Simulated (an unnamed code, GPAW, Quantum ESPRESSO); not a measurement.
# CdF2: valence-band photoemission, part 7 of 7

What would valence photoemission of CdF2 look like, and what sets its shape? Spin–orbit coupling is left out of the bands throughout.

unnamed code, Quantum ESPRESSO 7.5 and GPAW 26.7.0; DFT, LDA, plane-wave PAW, default files, scalar-relativistic (the session's first sound run).

So far, gap on the k-mesh (eV): step 2 (the base run, LDA) 2.81; step 3 (with PBEsol) 2.94; step 4 (a coarser DOS mesh, LDA) 2.81; step 5 (the same cell in Quantum ESPRESSO) 2.76.

## Step 9: The same cell in GPAW

This step: DFT, LDA, PAW datasets of GPAW, plane waves, scalar-relativistic (GPAW 26.7.0).

GPAW, with its own PAW datasets and plane waves, is a further check on the main run's cell.

run.py

```python
import json
import numpy as np
from ase import Atoms
from ase.parallel import paropen
from gpaw import GPAW, PW, FermiDirac, Mixer, MixerDif, setup_paths

atoms = Atoms(['Cd', 'F', 'F'],
              cell=[[0.0, 2.694, 2.694], [2.694, 0.0, 2.694], [2.694, 2.694, 0.0]],
              scaled_positions=[[0.0, 0.0, 0.0], [0.75, 0.75, 0.75], [0.25, 0.25, 0.25]],
              pbc=(True, True, True))
params = dict(mode=PW(500),
              xc='LDA',
              kpts={'size': (8, 8, 8), 'gamma': True},
              occupations=FermiDirac(0.02),
              nbands=-10,
              maxiter=200,
              txt='gs.txt')
atoms.calc = calc = GPAW(**params)
atoms.get_potential_energy()
ef = calc.get_fermi_level()
nk, ns = len(calc.get_ibz_k_points()), calc.get_number_of_spins()
out = dict(free=atoms.get_potential_energy(force_consistent=True), ef=ef, nel=calc.get_number_of_electrons(), cell=atoms.cell[:], frac=atoms.get_scaled_positions(wrap=False),
           eig=[[calc.get_eigenvalues(k, s) for k in range(nk)] for s in range(ns)], forces=atoms.get_forces(apply_constraint=False))
dense = calc.fixed_density(kpts={'size': (12, 12, 12), 'gamma': True}, txt='dos.txt')
out['eig_dense'] = [[dense.get_eigenvalues(k, s) for k in range(len(dense.get_ibz_k_points()))] for s in range(ns)]
dos = dense.dos(shift_fermi_level=False)
e = ef + np.arange(-28, 12, 0.05)
out['e'], out['dos'] = e - ef, dos.raw_dos(e, width=0.1)
kpts = [[0.0, 0.0, 0.0], [0.033333, 0.0, 0.033333], [0.066667, 0.0, 0.066667], [0.1, 0.0, 0.1], ..., [0.5, 0.0, 0.5]]  # list cut here
bands = calc.fixed_density(kpts=kpts, symmetry='off', txt='bands.txt', convergence={'bands': -2})
out['band_e'] = [[bands.get_eigenvalues(k, s) for k in range(len(kpts))] for s in range(ns)]
with paropen('out.json', 'w') as f:
    json.dump(out, f, default=lambda a: a.tolist())
```

The run is started by

```
OMP_NUM_THREADS=1 mpirun -n 2 gpaw python run.py > run.log
```

Numbers of over 12 decimals in the logs are rounded to 6 here.

Output:

```text
__  _  _
 | _ |_)|_||  |
 |__||  | ||/\| - 26.7.0

units:  Angstrom and eV
cores:  2
OpenMP: True

Versions:

Paths:

Git-hashes:

OMP_NUM_THREADS: 1

Environment variables:
  GPAW_CPUPY:          False
  GPAW_DEBUG:          False
  GPAW_MPI_BACKEND:    cgpaw
  GPAW_MPI_OPTIONS:    None
  GPAW_NO_C_EXTENSION: False
  GPAW_NO_GPU_MPI:     False
  GPAW_TRACE:          False
  GPAW_USE_GPUS:       False

Input parameters:
  mode=PW(ecut=500.0),
  kpts=MonkhorstPack(size=(8, 8, 8), gamma=True),
  maxiter=200,
  nbands=-10,
  occupations=Occupations(name='fermi-dirac', width=0.02, fixmagmom=False),
  xc=XC(name='LDA')

Diagonalizing LCAO Hamiltonian
Converting LCAO to pw mode

                    F

           F

       Cd

Atoms  # Å, Bohr magnetons
|   | symbol |        x |        y |        z |    initial magnetic moments |
|---|--------|----------|----------|----------|-----------------------------|
| 0 |     Cd | 0.000000 | 0.000000 | 0.000000 | ( 0.0000,  0.0000,  0.0000) |
| 1 |      F | 4.041000 | 4.041000 | 4.041000 | ( 0.0000,  0.0000,  0.0000) |
| 2 |      F | 1.347000 | 1.347000 | 1.347000 | ( 0.0000,  0.0000,  0.0000) |

Unit cell  # Å
| periodic |        x |        y |        z |  lengths |    angles |
|----------|----------|----------|----------|----------|-----------|
|      yes | 0.000000 | 2.694000 | 2.694000 | 3.809891 | 60.000000 |
|      yes | 2.694000 | 0.000000 | 2.694000 | 3.809891 | 60.000000 |
|      yes | 2.694000 | 2.694000 | 0.000000 | 3.809891 | 60.000000 |

Number of symmetries: 48
Symmetry operations  # r_c * U_cc + t_c -> r_c
|    | kind |            matrix            |
|----|------|------------------------------|
|  0 |  σ   |  1, 0, 0,  1, 0,-1,  1,-1, 0 |
|  1 |  C2  |  1, 0, 0,  1,-1, 0,  1, 0,-1 |
|  2 |  E   |  1, 0, 0,  0, 1, 0,  0, 0, 1 |
|  3 |  σ   |  1, 0, 0,  0, 0, 1,  0, 1, 0 |
|  4 |  C4  |  1, 0,-1,  1, 0, 0,  1,-1, 0 |
|  5 |  S6  |  1, 0,-1,  1,-1, 0,  1, 0, 0 |
|  6 |  σ   |  1, 0,-1,  0, 1,-1,  0, 0,-1 |
|  7 |  C3  |  1, 0,-1,  0, 0,-1,  0, 1,-1 |
|  8 |  S6  |  1,-1, 0,  1, 0, 0,  1, 0,-1 |
|  9 |  C4  |  1,-1, 0,  1, 0,-1,  1, 0, 0 |
| 10 |  C3  |  1,-1, 0,  0,-1, 1,  0,-1, 0 |
| 11 |  σ   |  1,-1, 0,  0,-1, 0,  0,-1, 1 |
| 12 |  σ   |  0, 1, 0,  1, 0, 0,  0, 0, 1 |
| 13 |  C4  |  0, 1, 0,  0, 1,-1, -1, 1, 0 |
| 14 |  C3  |  0, 1, 0,  0, 0, 1,  1, 0, 0 |
| 15 |  S6  |  0, 1, 0, -1, 1, 0,  0, 1,-1 |
| 16 |  C2  |  0, 1,-1,  1, 0,-1,  0, 0,-1 |
| 17 |  σ   |  0, 1,-1,  0, 1, 0, -1, 1, 0 |
| 18 |  S4  |  0, 1,-1,  0, 0,-1,  1, 0,-1 |
| 19 |  C4  |  0, 1,-1, -1, 1, 0,  0, 1, 0 |
| 20 |  C3  |  0, 0, 1,  1, 0, 0,  0, 1, 0 |
| 21 |  σ   |  0, 0, 1,  0, 1, 0,  1, 0, 0 |
| 22 |  S6  |  0, 0, 1,  0,-1, 1, -1, 0, 1 |
| 23 |  C4  |  0, 0, 1, -1, 0, 1,  0,-1, 1 |
| 24 |  S4  |  0, 0,-1,  1, 0,-1,  0, 1,-1 |
| 25 |  C3  |  0, 0,-1,  0, 1,-1,  1, 0,-1 |
| 26 |  C2  |  0, 0,-1,  0,-1, 0, -1, 0, 0 |
| 27 |  S6  |  0, 0,-1, -1, 0, 0,  0,-1, 0 |
| 28 |  S4  |  0,-1, 1,  1,-1, 0,  0,-1, 0 |
| 29 |  C4  |  0,-1, 1,  0, 0, 1, -1, 0, 1 |
| 30 |  C2  |  0,-1, 1,  0,-1, 0,  1,-1, 0 |
| 31 |  σ   |  0,-1, 1, -1, 0, 1,  0, 0, 1 |
| 32 |  C3  |  0,-1, 0,  1,-1, 0,  0,-1, 1 |
| 33 |  S6  |  0,-1, 0,  0, 0,-1, -1, 0, 0 |
| 34 |  S4  |  0,-1, 0,  0,-1, 1,  1,-1, 0 |
| 35 |  C2  |  0,-1, 0, -1, 0, 0,  0, 0,-1 |
| 36 |  C2  | -1, 1, 0,  0, 1, 0,  0, 1,-1 |
| 37 |  S6  | -1, 1, 0,  0, 1,-1,  0, 1, 0 |
| 38 |  S4  | -1, 1, 0, -1, 0, 1, -1, 0, 0 |
| 39 |  C3  | -1, 1, 0, -1, 0, 0, -1, 0, 1 |
| 40 |  S6  | -1, 0, 1,  0, 0, 1,  0,-1, 1 |
| 41 |  C2  | -1, 0, 1,  0,-1, 1,  0, 0, 1 |
| 42 |  C3  | -1, 0, 1, -1, 1, 0, -1, 0, 0 |
| 43 |  S4  | -1, 0, 1, -1, 0, 0, -1, 1, 0 |
| 44 |  C2  | -1, 0, 0,  0, 0,-1,  0,-1, 0 |
| 45 |  i   | -1, 0, 0,  0,-1, 0,  0, 0,-1 |
| 46 |  σ   | -1, 0, 0, -1, 1, 0, -1, 0, 1 |
| 47 |  C2  | -1, 0, 0, -1, 0, 1, -1, 1, 0 |

BZ-sampling:
  Number of BZ points: 512
  Number of IBZ points: 29

  Monkhorst-Pack size: [8, 8, 8]
  Monkhorst-Pack shift: [0.0625, 0.0625, 0.0625]

K-points  # in reciprocal-cell coordinates
|     |                                coordinates |     weight |
|-----|--------------------------------------------|------------|
|   0 | (  0.00000000,   0.00000000,   0.00000000) | 0.00195312 |
|   1 | (  0.12500000,   0.12500000,   0.00000000) | 0.01171875 |
|   2 | (  0.12500000,   0.12500000,   0.12500000) | 0.01562500 |
|   3 | (  0.25000000,   0.12500000,   0.12500000) | 0.02343750 |
|   4 | (  0.25000000,   0.25000000,   0.00000000) | 0.01171875 |
|   5 | (  0.25000000,   0.25000000,   0.12500000) | 0.04687500 |
|   6 | (  0.25000000,   0.25000000,   0.25000000) | 0.01562500 |
|   7 | (  0.37500000,   0.25000000,  -0.37500000) | 0.04687500 |
|   8 | (  0.37500000,   0.25000000,   0.12500000) | 0.04687500 |
|   9 | (  0.37500000,   0.25000000,   0.25000000) | 0.04687500 |
| ... |                                            |            |
|  28 | (  0.50000000,   0.50000000,   0.50000000) | 0.00781250 |

Plane wave coefficients: 1003
Cutoff: 500.0 eV

Spin-components: 1 (collinear spins)
Bands:           23
Projectors:      16
Spin-degeneracy: 2
Datatype:        complex128

  Storage: CPU
  Wave functions: 10_298_480 bytes (5_149_240 per core)
  Projectors: 10_298_480 bytes (5_149_240 per core)

Parallelization:
  kpt:    2
  domain: 1
  band:   1

Density:
  Valence electrons: 26.0
  Components: 1
  Grid points: [20 20 20]
  Charge: 0.0  # |e|

Potential:
  Grid points: [20 20 20]

species:
  Cd:
    name:    Cadmium
    Z:       48.0
    valence: 12
    core:    36
    charge:  0.0  # [|e|]
    file:    Cd.LDA.gz
    compensation charges:
      type: gauss
      rc: 0.38  # [Å]
      lmax: 2
    cutoffs:
      filter: 2.12  # [Å]
      core: 2.62  # [Å]
    projectors
    | kind |    occ | energy [eV] | rcut [Å] |
    |------|--------|-------------|----------|
    |   5s |  2.000 |      -5.950 |    1.191 |
    |   5p |  0.000 |      -1.328 |    1.228 |
    |   4d | 10.000 |     -11.904 |    1.164 |
    |    s |        |      21.261 |    1.191 |
    |    p |        |      25.883 |    1.228 |
    |    d |        |      15.307 |    1.164 |

    Using partial waves for Cd as LCAO basis

  F:
    name:    Fluorine
    Z:       9.0
    valence: 7
    core:    2
    charge:  0.0  # [|e|]
    file:    F.LDA.gz
    compensation charges:
      type: gauss
      rc: 0.20  # [Å]
      lmax: 2
    cutoffs:
      filter: 1.14  # [Å]
      core: 0.74  # [Å]
    projectors
    | kind |    occ | energy [eV] | rcut [Å] |
    |------|--------|-------------|----------|
    |   2s |  2.000 |     -29.647 |    0.635 |
    |   2p |  5.000 |     -11.293 |    0.635 |
    |    s |        |      -2.435 |    0.635 |
    |    p |        |      15.918 |    0.635 |
    |    d |        |       0.000 |    0.635 |

    Using partial waves for F as LCAO basis

Reference energy: -157433.884236  # eV

eigensolver:
  PPCG
  Converge bands: occupied
  niter=2

density mixing:
  MSR1-Mixer
  Pratt-step length: 0.05
  Maximum mixing coefficient: 0.75
  Old densities: 10
  SVD Regularization: 0.005
  Good broyden scale: 1.0
  Trust region scale: 1.0
  Backstep threshold: 4.0
  History deletion threshold: 6.0
  Fourier metric: weight=20.0, sigma=0.015

occupation numbers:
  Fermi-Dirac:
    width: 0.0200  # eV

poisson solver:
  ecut: 4000.0  # eV

xc functional:
  name: None

convergence criteria:
- Maximum [total energy] change in last 3 cyles: 0.0005 eV / valence electron
- Maximum integral of absolute [dens]ity change: 0.0001 electrons / valence electron
- Maximum integral of absolute [eigenst]ate change: 4e-08 eV^2 / valence electron
maximum number of iterations: 200

SCF iterations
|iter     |      energy | eigst |  dens |
|---------|-------------|-------|-------|
|iter:   1|  -14.061762 | -0.89 |       |
|iter:   2|  -13.700194 | -2.52 | -1.08 |
|iter:   3|  -12.655724 | -1.11 | -1.12 |
|iter:   4|  -12.626119 | -3.26 | -1.57 |
|iter:   5|  -12.617421 | -3.81 | -1.89 |
|iter:   6|  -12.617432c| -5.79 | -3.08 |
|iter:   7|  -12.617436c| -6.60 | -3.47 |
|iter:   8|  -12.617436c| -7.79c| -4.83c|

Converged in 8 steps
Energy contributions relative to reference atoms: (reference = -157433.884236)

Energy contributions:
  Kinetic:          27.673092
  Coulomb:         -24.828741
  Zero:              0.379794
  External:          0.000000
  Xc:              -15.841581
  Entropy:          -0.000000
  Spinorbit:         0.000000
  ----------------------------
  Free energy:     -12.617436
  Extrapolated:    -12.617436

dipole moment: (-17.503430, -17.503430, -17.503430)  # |e|*Ang

Fermi level: 2.216
Eigenvalues  # (at kpt = [0.000, 0.000, 0.000])
| band index |      eig [eV] | occ [0-2] |
|------------|---------------|-----------|
|          0 |       -19.069 |     2.000 |
|        ... |               |           |
|          5 |        -2.830 |     2.000 |
|          6 |        -2.830 |     2.000 |
|          7 |         0.406 |     2.000 |
|          8 |         0.406 |     2.000 |
|          9 |         0.406 |     2.000 |
|         10 |         0.999 |     2.000 |
|         11 |         0.999 |     2.000 |
|         12 |         0.999 |     2.000 |
|         13 |         4.218 |     0.000 |
|         14 |        13.706 |     0.000 |
|         15 |        13.706 |     0.000 |
|         16 |        13.706 |     0.000 |
|         17 |        18.554 |     0.000 |
|         18 |        20.975 |     0.000 |
|         19 |        20.975 |     0.000 |
|         20 |        24.495 |     0.000 |
|        ... |               |           |
|         22 |        24.495 |     0.000 |

Gap: 2.776 eV
Transition (v -> c):
  (s=0, k=16, n=12, [0.50, 0.25, -0.25]) -> (s=0, k=0, n=13, [0.00, 0.00, 0.00])
Direct/indirect transitions are different
Direct gap: 3.218 eV
Transition at: (s=0, k=0, n=12, [0.00, 0.00, 0.00])

Forces  # eV/Ang
|        x |        y |        z |
|----------|----------|----------|
| -0.00000 |  0.00000 |  0.00000 |  # Cd   0
|  0.00000 | -0.00000 | -0.00000 |  # F    1
| -0.00000 | -0.00000 | -0.00000 |  # F    2

  Init:    1.004  # ╸
  Forces:  0.043  #

Max RSS: 246.238  # MiB
```

This step gave:

```yaml
free_energy: -12.62 eV
fermi_energy: 2.216 eV
gap_on_the_path: 2.776 eV
least_direct_gap_on_the_path: 3.219 eV
valence_top_on_path: 0 eV
gap_from_the_dos_mesh: 2.776 eV
```

Electronic bands along the path, in eV, zero at the valence-band maximum; v1 is the highest filled band, c1 the lowest empty one:

| point | v4 | v3 | v2 | v1 | c1 |
| --- | --- | --- | --- | --- | --- |
| Γ | -1.04 | -0.44 | -0.44 | -0.44 | 2.78 |
| 0.47 of the way | -1.79 | -0.48 | -0.33 | -0.33 | 4.81 |
| X | -3.08 | -0.55 | -0.09 | -0.09 | 7.74 |
| 0.47 of the way | -2.76 | -0.60 | -0.23 | -0.11 | 7.75 |
| U | -2.34 | -1.01 | -0.37 | -0.19 | 7.69 |
| jump to K | -2.34 | -1.01 | -0.37 | -0.19 | 7.69 |
| 0.47 of the way | -1.54 | -1.23 | -0.41 | -0.40 | 5.57 |
| Γ | -1.04 | -0.44 | -0.44 | -0.44 | 2.78 |
| 0.53 of the way | -1.46 | -1.23 | -0.41 | -0.41 | 4.89 |
| L | -1.93 | -1.93 | -0.36 | -0.36 | 6.93 |
| 0.47 of the way | -1.98 | -1.56 | -0.46 | -0.25 | 7.25 |
| W | -1.57 | -1.57 | -0.65 | 0.00 | 7.81 |
| 0.47 of the way | -2.52 | -0.61 | -0.61 | -0.04 | 7.77 |
| X | -3.08 | -0.55 | -0.09 | -0.09 | 7.74 |

The DOS has structure finer than the step of the table below, so its rows give means over 1 eV, whole bins alone (the curve runs from -21.7 to 7.92 eV). Peaks (eV: height): -19.9: 6.78, -5.2: 9.99, -4.3: 14.2, -2.0: 4.59, -0.4: 10.8.

DOS against E, zero at the valence-band maximum; means over each step:

| E (eV) | DOS (states/eV/cell) |
| --- | --- |
| -21 | 0.0279 |
| -20 | 3.78 |
| -19 | 0.192 |
| -18 | 0 |
| -17 | 0 |
| -16 | 0 |
| -15 | 0 |
| -14 | 0 |
| -13 | 0 |
| -12 | 0 |
| -11 | 0 |
| -10 | 0 |
| -9 | 0 |
| -8 | 0 |
| -7 | 0 |
| -6 | 0.147 |
| -5 | 5.41 |
| -4 | 4.66 |
| -3 | 2.16 |
| -2 | 3.67 |
| -1 | 2.60 |
| 0 | 3.35 |
| 1 | 0 |
| 2 | 0 |
| 3 | 0.0269 |
| 4 | 0.120 |
| 5 | 0.222 |
| 6 | 0.389 |
| 7 | 0.890 |

## Step 10: Other settings

This step: DFT, LDA, plane-wave PAW, default files, scalar-relativistic; changed: basis.ecutrho_ratio = 9, magnetization = {"spin_polarized": true}, crystal.symmetry = {"detect": false} (unnamed code).

Some settings are changed to see whether the read-outs move.

input.yaml

```yaml
crystal:
  lattice:
    - [0.0, 2.694, 2.694]
    - [2.694, 0.0, 2.694]
    - [2.694, 2.694, 0.0]
  atoms:
    - { symbol: Cd, position: [0.0, 0.0, 0.0] }
    - { symbol: F, position: [0.75, 0.75, 0.75] }
    - { symbol: F, position: [0.25, 0.25, 0.25] }
  symmetry: { detect: false }
kpoints:
  mp_grid: { grid: [8, 8, 8] }
scf:
  occupations: { method: fermi_dirac, width: 0.02 }
  n_extra_bands: 10
hamiltonian:
  xc: lda
  pseudopotentials: { kind: paw }
output:
  forces: true
  stress: true
  dos:
    projected: true
    de: 0.05
    e_range: [-28, 12]
    nscf_kmesh: { grid: [14, 14, 14] }
basis:
  ecutrho_ratio: 9
magnetization:
  spin_polarized: true
```

The run is started by

```
dft run input.yaml --threads 2 --pin off --max-ram 6144MiB --backend cpu --events-out ev --progress --plain --runs-dir out
```

Output:

```text
[...]
Crystal: 3 atoms, lattice volume = 39.104 Å³
Basis set: ecut = 420 eV, 749 PW (Γ)
Bands: 27, of which v1, the nominal top of the filled ones, is band 17 counted from 1 (16 counted from 0)
Symmetry: 1 space group operations
k-points: 260 of 512 (time reversal used)
[...]
SCF iter   1: F=—  HF=-9712.105773 eV  |F-HF|=—  |Δ(HF+E_count)|=         —  Δρ=1.17e-1 (↑1.17e-1 ↓1.17e-1)  dr2=1.82e1  dr2_m=0.00e0  M=0.000 μB ∫|m|=0.000 μB  β_m=0.30  ethr=3.10e-3  ⟨swp⟩=5.0  Hψ=31853  notcnv=0  defer=14
[...]
SCF iter  10: F=-9706.315242 eV  HF=-9706.315242 eV  |F-HF|=2.26e-9  |Δ(HF+E_count)|=   4.05e-8  Δρ=2.53e-6 (↑2.53e-6 ↓2.53e-6)  dr2=4.38e-9  dr2_m=0.00e0  M=0.000 μB ∫|m|=0.000 μB  ethr=2.94e-10  ⟨swp⟩=7.7  Hψ=31799  notcnv=0
SCF 1 converged in 10 iterations: F = -9706.315242 eV  dr2 = 4.38e-9
[...]
SCF converged after 10 iterations
Magnetization: 0.0000 μB (17.0000 up, 17.0000 down)
Absolute magnetization: 0.0000 μB (∫|ρ↑−ρ↓|)
[...]
Per-site moments (μB) at R_I (Å): [(0.0, 0.962392), (0.0, 0.962392), (0.0, 0.962392)]
Free energy (F): -9706.315242 eV
[...]
Internal energy: -9706.315242 eV  (E = F + TS)
E sigma→0 (E₀):  -9706.315242 eV
Fermi energy:    7.426590 eV
[...]
--- Stress (GPa, compression-positive) ---
       -5.701833      -0.000002      -0.000002
       -0.000002      -5.701833      -0.000002
       -0.000002      -0.000002      -5.701833
  P = ⅓ Tr σ = -5.7018 GPa (-57.018 kbar)
--- Band table (eV; the first three rows and the last of 520) ---
  k-point 0 ↑: bands = [... 13 lower, 4.9860, 5.5244, 5.5244, 5.5244, 8.8108, 18.3133, 18.3133, 18.3133, ... 6 higher]
  k-point 1 ↑: bands = [... 13 lower, 4.8843, 5.4009, 5.5297, 5.5297, 9.4080, 17.5914, 18.5472, 18.5472, ... 6 higher]
  k-point 2 ↑: bands = [... 13 lower, 4.5988, 4.8551, 5.5602, 5.5602, 10.7242, 16.4229, 19.1520, 19.1520, ... 6 higher]
  k-point 259 ↓: bands = [... 13 lower, 4.0982, 4.0982, 5.6160, 5.6160, 12.9397, 14.7973, 20.1452, 20.1452, ... 6 higher]
```

The job ended after 65 s (2 threads; peak memory 1.3 GiB; 2.1 min of CPU time).

Numbers from this step:

```
free energy                                    : -9706.3152 eV
Fermi energy                                   : 7.427 eV
symmetry operations                            : 1
pressure                                       : -5.702 GPa
gap on the k-mesh                              : 2.811 eV
share of occupied states in no projected shell : 0.0055 of the occupied states in the window
```

This run's widths, added to any smearing of the DOS itself: Gaussian 0.3 eV, Lorentzian 0.1 eV plus 0.05 an eV of depth. The intensity by binding energy, zero at the valence-band maximum; values in % of the maximum within 13 eV:

```
binding energy (eV)  21.2 eV  150 eV  1486.7 eV  5950 eV
                  0     29.0    29.1       5.46     4.93
                  2     51.6    52.3       8.73     8.68
                  4     17.4    7.72       40.3     40.7
                  6     3.97    2.50       6.53     6.56
                  8    0.462   0.400      0.746    0.809
                 10    0.191   0.273      0.340    0.426
                 12        -   0.299      0.259    0.392
                 14        -   0.452      0.303    0.539
                 16        -   0.963      0.558     1.10
                 18        -    3.97       2.16     4.46
                 20        -    37.2       20.1     41.9
```

Spectra as before, but with a recipe of its own (widths, and in some runs the light), which changes peak heights and what is resolved: Gaussian 0.3 eV, Lorentzian 0.1 eV plus 0.05 times the binding energy, linear light, analyser at 10°, Fermi edge at 77 K; some photon energies differ too.

Side by side:

```
              quantity  this run  base run  difference
gap on the k-mesh (eV)    2.8108    2.8109     -2.7e-5
```

The gap on the k-mesh moves by 0.00 eV at most against the base run, and the converged energy is the same to the last digits.

## Step 11: One cell, several programs

Same cell, functional and SCF mesh; potentials, basis and cutoffs are each program's own. Levels count from each run's own zero.

```
            quantity  unnamed   QE  GPAW
gap on the path (eV)    2.81  2.76  2.78
```

## Step 12: What came out

| Quantity | Value |
| --- | --- |
| least gap on the mesh and the path | 2.81 eV |
| strongest listed peak within 13 eV of the zero, at 1486.7 eV | 4.4 eV binding, mostly Cd 4d |
| strongest listed peak within 13 eV of the zero, at 21.2 eV | 0.4 eV binding, mostly F 2p |
| Cd 4d centre of the filled part | -4.26 eV (10.0 states an atom) |
| LDA (4 s on 2 threads) | gap 2.81 eV, highest Al Kα peak within 13 eV at 4.4 eV (Cd 4d) |
| PBEsol (4 s on 2 threads) | gap 2.94 eV, highest Al Kα peak within 13 eV at 4.5 eV (Cd 4d) |
| coarse-dos (1.3 s on 2 threads) | gap 2.81 eV on a coarse mesh, an upper bound, highest Al Kα peak within 13 eV at 4.4 eV (Cd 4d) |
| qe | gap 2.76 eV, highest Al Kα peak within 13 eV at 4.4 eV (Cd 4d) |
| other settings (65 s on 2 threads) | gap 2.81 eV, highest Al Kα peak within 13 eV at 4.4 eV (Cd 4d) |

CdF2 is an insulator or semiconductor at the base level (gap 2.81 eV), and its valence spectrum changes with photon energy as the shells' cross sections do. At 21.2 eV the valence spectrum has its highest listed peaks within 10.8 eV at 0.4 eV (F 2p), 2.0 eV (F 2p), 3.3 eV (F 2p), 4.4 eV (Cd 4d) and 5.1 eV (Cd 4d). At 1486.7 eV the valence spectrum has its highest listed peak within 13 eV at 4.4 eV (Cd 4d). The shell named is the one with most of the intensity, cross sections included, not always the one with most states there. In the main run, from 1486.7 eV towards hard X-rays the F 2s share grows by 14 points, as its cross section falls more slowly with photon energy than those of the shells it gains on. With PBEsol, the gap on the path moves from 2.81 to 2.94 eV. With coarser mesh for the DOS, the gap stays within 0.02 eV. The plane-wave programs agree on the gap on the path to 0.05 eV. At 21.2 eV the area is led by F 2p (71 %), at 9251.7 eV by Cd 4d (63 %). These are Kohn–Sham levels; self-energy shifts and satellites are missing. Semilocal functionals underbind filled localised shells, so the Cd 4d peak should lie deeper in a measurement, and spin–orbit coupling splits d and f lines of heavy atoms. Each run has its own recipe for the spectra (widths, photon energies, in some runs the light), so peak heights and places can differ between runs for that reason too. Semilocal Kohn–Sham gaps are too small as a rule. Spin–orbit coupling is left out, which matters for the heavy atoms here.

[Logs are printed without paths, hosts, clocks, repeated set-up lines and the standing remarks that a program may print on its own settings, such as how far it seeks lower states.]

[Hosts, paths, dates, database ids (printed as entryN), source tags and the programs' standing remarks are cut or masked in the printed files.]

[Maps of the electrostatic potential energy from the unnamed code leave out the sawtooth potential of an applied field or a dipole correction, so their vacuum need not be flat; work functions include it.]

[Peak lists hold at most the 14 tallest peaks of each spectrum; further lines can be left out.]
